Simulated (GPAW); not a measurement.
Records of electronic-structure calculations.

MoSe2: optical spectrum from first principles. The structure is hexagonal, space group P6_3/mmc (No. 194). Conventional cell: a = 3.288 Å, b = 3.288 Å, c = 12.900 Å, α = 90.00°, β = 90.00°, γ = 120.00°. Nearest to Mo lie 6 Se at 2.49 Å. Se has 3 Mo at 2.49 Å nearest. Farther neighbours and most contacts between anions are not listed. The calculation used DFT, PBE, plane-wave PAW (GPAW data sets), scalar-relativistic, RPA, optical limit in GPAW 26.7.0, with response mesh 12×12×3, line width 0.15 eV, scissors 0.4 eV, local field cutoff 50 eV, cutoff 500 eV, RPA kernel. The electronic dielectric constant ε∞, mean over x, y and z (by symmetry where fewer were run) (RPA) is 11.0 and the main peak of Im epsilon, first axis is 3.19 eV. It took 1 run, 76 s in all on 1 thread of Arm Neoverse V1, shared host (the runs of this entry). At this level (PBE, RPA) MoSe2 has a mean ε∞ = 11.0 and n = 3.76 at 1550 nm (E ∥ x), and Im ε peaks at 3.2 eV (E ∥ x). Local fields change the static value along x from 14.14 to 13.46 (-5 %). The database entry behind the starting cell has ideal inner coordinates that were not refined. In this version of GPAW the matrix elements of the optical limit are incomplete, which can lower ε − 1 by up to a tenth where first-row anions or d states rule, and shift it by more in d metals. Excitons and phonon-assisted transitions are missing. Distinct maxima of Im ε, read by a parabola through the highest points, lie at 3.19 eV (22) and 10.45 eV (4.4) for E ∥ x.

[Hosts, paths, dates, database ids (printed as entryN), source tags and the programs' standing remarks are cut or masked in the printed files.]
